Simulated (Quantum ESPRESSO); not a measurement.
**La2Fe2S2O3: parallel and opposed starts**

Does La2Fe2S2O3 prefer parallel or opposed moments?

Main program and level: Quantum ESPRESSO 7.5; PBEsol; plane waves with GBRV 1.5 PBEsol potentials, no spin-orbit coupling.

**Measured values to reproduce.**

“Magnetic and Structural Properties of the Iron Oxychalcogenides La2O2Fe2OM2 (M= S, Se)” (2018, arxiv:1801.00342) reports for La2Fe2O3S2, tetragonal layered oxychalcogenide, by neutron powder diffraction, magnetic Rietveld (solid-state synthesised powder, 4 K): moment (ordered Fe2+ moment) 2.32 ± 0.04 μB [moment depends on the assumed non-collinear AFM3 magnetic model].

## (1) The structure

Symmetry: I4/mmm, No. 139, tetragonal system. Conventional cell: a = 4.048 Å, b = 4.048 Å, c = 18.184 Å, α = 90.00°, β = 90.00°, γ = 90.00°. Nearest to La lie 5 O at 2.37 to 3.31 Å and 4 S at 3.27 Å. Fe has 2 O at 2.02 Å and 4 S at 2.66 Å nearest. Nearest to S lie 4 Fe at 2.66 Å and 4 La at 3.27 Å. Nearest to O lie 4 La at 2.37 Å. Nearest to O lie 4 Fe at 2.02 Å. Farther neighbours and most contacts between anions are not listed.

The cell comes from Materials Project 2023-11-01, a database of computed structures, and need not be the stable phase.

## (2) Start 1: ferro ++

The signs are those of the starting moments on the seeded atoms, the atoms that are given a moment.

pw.in

```
&CONTROL
  calculation = 'scf'
  prefix = 'pwscf'
  outdir = './tmp'
  pseudo_dir = './pseudo'
  disk_io = 'nowf'
/
&SYSTEM
  ibrav = 0
  nat = 9
  ntyp = 4
  ecutwfc = 40
  ecutrho = 280
  nbnd = 59
  occupations = 'smearing'
  smearing = 'fd'
  degauss = 0.00367493
  nspin = 2
  starting_magnetization(1) = 0
  starting_magnetization(2) = 0.25
  starting_magnetization(3) = 0
  starting_magnetization(4) = 0
/
&ELECTRONS
  conv_thr = 1.8d-08
  electron_maxstep = 150
  mixing_beta = 0.3
/
ATOMIC_SPECIES
La    138.9055 la_pbesol_v1.uspp.F.UPF
Fe     55.8450 fe_pbesol_v1.5.uspp.F.UPF
S      32.0600 s_pbesol_v1.4.uspp.F.UPF
O      15.9990 o_pbesol_v1.2.uspp.F.UPF
CELL_PARAMETERS angstrom
  -2.0238770000    2.0238770000    9.0922220000
   2.0238770000   -2.0238770000    9.0922220000
   2.0238770000    2.0238770000   -9.0922220000
ATOMIC_POSITIONS crystal
La      0.1818010000    0.1818010000    0.0000000000
La      0.8181990000    0.8181990000    0.0000000000
Fe      0.5000000000    0.0000000000    0.5000000000
Fe      0.0000000000    0.5000000000    0.5000000000
S       0.4049150000    0.4049150000    0.0000000000
S       0.5950850000    0.5950850000    0.0000000000
O       0.7500000000    0.2500000000    0.5000000000
O       0.2500000000    0.7500000000    0.5000000000
O       0.0000000000    0.0000000000    0.0000000000
K_POINTS automatic
8 8 8 0 0 0
```

On the command line:

```console
$ OMP_NUM_THREADS=1 mpirun -n 4 pw.x -nk 4 -in pw.in > pw.out
```

The program printed:

```text
Program PWSCF v.7.5 starts

     Message from routine setup:
     using ibrav=0 with symmetry is DISCOURAGED, use correct ibrav instead

     K-points division:     npool     =       4
     Subspace diagonalization in iterative solution of the eigenvalue problem:

     G-vector sticks info
     --------------------
     sticks:   dense  smooth     PW     G-vecs:    dense   smooth      PW
     Sum        4123    2369    829                79499    34457    7137

     Using Slab Decomposition

     bravais-lattice index     =            0
     lattice parameter (alat)  =      18.0130  a.u.
     unit-cell volume          =    1005.2981 (a.u.)^3
     number of atoms/cell      =            9
     number of atomic types    =            4
     number of electrons       =        84.00
     number of Kohn-Sham states=           59
     kinetic-energy cutoff     =      40.0000  Ry
     charge density cutoff     =     280.0000  Ry
     scf convergence threshold =      1.8E-08
     mixing beta               =       0.3000
     number of iterations used =            8  plain     mixing
     Exchange-correlation= SLA  PW   PSX  PSC
                           (   1   4  10   8   0   0   0)

     celldm(1)=  18.013031  celldm(2)=   0.000000  celldm(3)=   0.000000
     celldm(4)=   0.000000  celldm(5)=   0.000000  celldm(6)=   0.000000

     crystal axes: (cart. coord. in units of alat)
               a(1) = (  -0.212323   0.212323   0.953854 )
               a(2) = (   0.212323  -0.212323   0.953854 )
               a(3) = (   0.212323   0.212323  -0.953854 )

     reciprocal axes: (cart. coord. in units 2 pi/alat)
               b(1) = ( -0.000000  2.354907  0.524189 )
               b(2) = (  2.354907 -0.000000  0.524189 )
               b(3) = (  2.354907  2.354907  0.000000 )

     PseudoPot. # 1 for La read from file:
     la_pbesol_v1.uspp.F.UPF
     Pseudo is Ultrasoft + core correction, Zval = 11.0
     Generated by new atomic code, or converted to UPF format
     Using radial grid of  995 points,  8 beta functions with:
                l(1) =   0
                l(2) =   0
                l(3) =   1
                l(4) =   1
                l(5) =   2
                l(6) =   2
                l(7) =   3
                l(8) =   3
     Q(r) pseudized with  8 coefficients,  rinner =    1.700   1.700   1.700
                                                       1.700   1.700   1.700
                                                       1.700

     PseudoPot. # 2 for Fe read from file:
     fe_pbesol_v1.5.uspp.F.UPF
     Pseudo is Ultrasoft + core correction, Zval = 16.0
     Generated by new atomic code, or converted to UPF format
     Using radial grid of  861 points,  6 beta functions with:
                l(1) =   0
                l(2) =   0
                l(3) =   1
                l(4) =   1
                l(5) =   2
                l(6) =   2
     Q(r) pseudized with  8 coefficients,  rinner =    1.000   1.000   1.000
                                                       1.000   1.000

     PseudoPot. # 3 for S  read from file:
     s_pbesol_v1.4.uspp.F.UPF
     Pseudo is Ultrasoft + core correction, Zval =  6.0
     Generated by new atomic code, or converted to UPF format
     Using radial grid of  907 points,  6 beta functions with:
                l(1) =   0
                l(2) =   0
                l(3) =   1
                l(4) =   1
                l(5) =   2
                l(6) =   2
     Q(r) pseudized with  8 coefficients,  rinner =    1.300   1.300   1.300
                                                       1.300   1.300

     PseudoPot. # 4 for O  read from file:
     o_pbesol_v1.2.uspp.F.UPF
     Pseudo is Ultrasoft + core correction, Zval =  6.0
     Generated by new atomic code, or converted to UPF format
     Using radial grid of  737 points,  5 beta functions with:
                l(1) =   0
                l(2) =   0
                l(3) =   1
                l(4) =   1
                l(5) =   2
     Q(r) pseudized with  8 coefficients,  rinner =    0.900   0.900   0.900
                                                       0.900   0.900

     atomic species   valence    mass     pseudopotential
     La               11.00   138.90550     La( 1.00)
     Fe               16.00    55.84500     Fe( 1.00)
     S                 6.00    32.06000     S ( 1.00)
     O                 6.00    15.99900     O ( 1.00)

     Starting magnetic structure
     atomic species   magnetization
     La              0.000
     Fe              0.250
     S               0.000
     O               0.000

     16 Sym. Ops., with inversion, found

   Cartesian axes

     site n.     atom                  positions (alat units)
         1        La     tau(   1) = (   0.0000000   0.0000000   0.3468234  )
         2        La     tau(   2) = (  -0.0000000  -0.0000000   1.5608855  )
         3        Fe     tau(   3) = (   0.0000000   0.2123226   0.0000000  )
         4        Fe     tau(   4) = (   0.2123226   0.0000000   0.0000000  )
         5        S      tau(   5) = (  -0.0000000  -0.0000000   0.7724599  )
         6        S      tau(   6) = (   0.0000000   0.0000000   1.1352489  )
         7        O      tau(   7) = (   0.0000000   0.2123226   0.4769272  )
         8        O      tau(   8) = (   0.2123226   0.0000000   0.4769272  )
         9        O      tau(   9) = (   0.0000000   0.0000000   0.0000000  )

     number of k points=    59  Fermi-Dirac smearing, width (Ry)=  0.0037
                       cart. coord. in units 2pi/alat
        k(    1) = (   0.0000000   0.0000000   0.0000000), wk =   0.0019531
        k(    2) = (   0.2943634   0.2943634   0.0000000), wk =   0.0078125
        k(    3) = (   0.5887268   0.5887268   0.0000000), wk =   0.0078125
        k(    4) = (   0.8830903   0.8830903   0.0000000), wk =   0.0078125
        k(    5) = (  -1.1774537  -1.1774537   0.0000000), wk =   0.0039062
        [... 54 further k-points ...]

     Dense  grid:    79499 G-vectors     FFT dimensions: (  96,  96,  96)

     Smooth grid:    34457 G-vectors     FFT dimensions: (  75,  75,  75)

     Check: negative core charge=   -0.000017
     Generating pointlists ...
     new r_m :   0.1027 (alat units)  1.8503 (a.u.) for type    1
     new r_m :   0.0876 (alat units)  1.5776 (a.u.) for type    2
     new r_m :   0.1152 (alat units)  2.0750 (a.u.) for type    3
     new r_m :   0.0876 (alat units)  1.5776 (a.u.) for type    4

     Initial potential from superposition of free atoms

     starting charge      81.9411, renormalised to      84.0000

     negative rho (up, down):  7.748E-02 7.748E-02
     Starting wfcs are   86 randomized atomic wfcs

     Self-consistent Calculation

     iteration #  1     ecut=    40.00 Ry     beta= 0.30
     Davidson diagonalization with overlap
     ethr =  1.00E-02,  avg # of iterations =  4.7

     negative rho (up, down):  7.567E-02 7.570E-02

     total energy              =    -822.21785513 Ry
     estimated scf accuracy    <      61.83260124 Ry

     total magnetization       =     0.56 Bohr mag/cell
     absolute magnetization    =     0.98 Bohr mag/cell

     iteration #  2     ecut=    40.00 Ry     beta= 0.30
     Davidson diagonalization with overlap
     ethr =  1.00E-02,  avg # of iterations =  6.7

     total energy              =    -826.42925263 Ry
     estimated scf accuracy    <     673.24924682 Ry

     total magnetization       =     0.02 Bohr mag/cell
     absolute magnetization    =     0.17 Bohr mag/cell

     iteration #  3     ecut=    40.00 Ry     beta= 0.30
     Davidson diagonalization with overlap
     ethr =  1.00E-02,  avg # of iterations =  8.2

     negative rho (up, down):  8.413E-03 8.409E-03

     total energy              =    -847.63229539 Ry
     estimated scf accuracy    <      75.67054909 Ry

     total magnetization       =     1.70 Bohr mag/cell
     absolute magnetization    =     1.88 Bohr mag/cell

     [... further iterations left out ...]

     iteration # 16     ecut=    40.00 Ry     beta= 0.30
     Davidson diagonalization with overlap
     ethr =  9.88E-09,  avg # of iterations =  4.0

     negative rho (up, down):  5.377E-02 5.518E-02

     total energy              =    -850.38112152 Ry
     estimated scf accuracy    <       0.00000245 Ry

     total magnetization       =     8.00 Bohr mag/cell
     absolute magnetization    =     8.05 Bohr mag/cell

     iteration # 17     ecut=    40.00 Ry     beta= 0.30
     Davidson diagonalization with overlap
     ethr =  2.92E-09,  avg # of iterations =  4.0

     negative rho (up, down):  5.380E-02 5.519E-02

     total energy              =    -850.38112241 Ry
     estimated scf accuracy    <       0.00000070 Ry

     total magnetization       =     8.00 Bohr mag/cell
     absolute magnetization    =     8.05 Bohr mag/cell

     iteration # 18     ecut=    40.00 Ry     beta= 0.30
     Davidson diagonalization with overlap
     ethr =  8.31E-10,  avg # of iterations =  2.8

     negative rho (up, down):  5.379E-02 5.518E-02

     total energy              =    -850.38112251 Ry
     estimated scf accuracy    <       0.00000022 Ry

     total magnetization       =     8.00 Bohr mag/cell
     absolute magnetization    =     8.05 Bohr mag/cell

     iteration # 19     ecut=    40.00 Ry     beta= 0.30
     Davidson diagonalization with overlap
     ethr =  2.59E-10,  avg # of iterations =  3.8

     negative rho (up, down):  5.380E-02 5.518E-02

     Magnetic moment per site  (integrated on atomic sphere of radius R)
     atom   1 (R=0.103)  charge=  6.1930  magn=  0.0101
     atom   2 (R=0.103)  charge=  6.1930  magn=  0.0101
     atom   3 (R=0.088)  charge= 13.2409  magn=  3.2246
     atom   4 (R=0.088)  charge= 13.2409  magn=  3.2246
     atom   5 (R=0.115)  charge=  4.7280  magn=  0.2117
     atom   6 (R=0.115)  charge=  4.7280  magn=  0.2117
     atom   7 (R=0.088)  charge=  5.5358  magn=  0.0112
     atom   8 (R=0.088)  charge=  5.5358  magn=  0.0112
     atom   9 (R=0.088)  charge=  5.5213  magn=  0.2902

     End of self-consistent calculation

     Number of k-points >= 100: set verbosity='high' to print the bands.

     the Fermi energy is    11.1148 ev

!    total energy              =    -850.38112259 Ry
     estimated scf accuracy    <       0.00000002 Ry
     smearing contrib. (-TS)   =      -0.00196296 Ry
     internal energy E=F+TS    =    -850.37915963 Ry

     The total energy is F=E-TS. E is the sum of the following terms:
     one-electron contribution =    -500.47681196 Ry
     hartree contribution      =     293.24458956 Ry
     xc contribution           =    -194.30907745 Ry
     ewald contribution        =    -448.83785978 Ry

     total magnetization       =     8.00 Bohr mag/cell
     absolute magnetization    =     8.05 Bohr mag/cell

     convergence has been achieved in  19 iterations

=------------------------------------------------------------------------------=
   JOB DONE.
=------------------------------------------------------------------------------=
```

Wall time 11 min (4 MPI ranks of Intel Xeon 6975P-C (Granite Rapids), shared host); peak memory 2 GiB.

Spin moment in the atom's sphere by atom:

```
atom  spin moment in the atom's sphere (μB)
 La1                                   0.01
 La2                                   0.01
 Fe3                                   3.22
 Fe4                                   3.22
  S5                                   0.21
  S6                                   0.21
  O7                                   0.01
  O8                                   0.01
  O9                                   0.29
```

Numbers from this step:

| Quantity | Value |
| --- | --- |
| smearing term TS | 0.02671 eV |
| magnetization | 7.997 μB |
| absolute magnetization | 8.053 μB |
| final state | ferromagnetic |

[end of part 1 of 2]

[Logs and program files are shortened in this print: banners, set-up blocks, solver, clock and traceback lines can be left out without a mark of their own.]

[Logs are printed without paths, hosts, clocks, repeated set-up lines and the standing remarks that a program may print on its own settings, such as how far it seeks lower states.]

[Hosts, paths, dates, database ids (printed as entryN), source tags and the programs' standing remarks are cut or masked in the printed files.]

[Where a cell is said to come from a database of computed structures, the database is the Materials Project.]
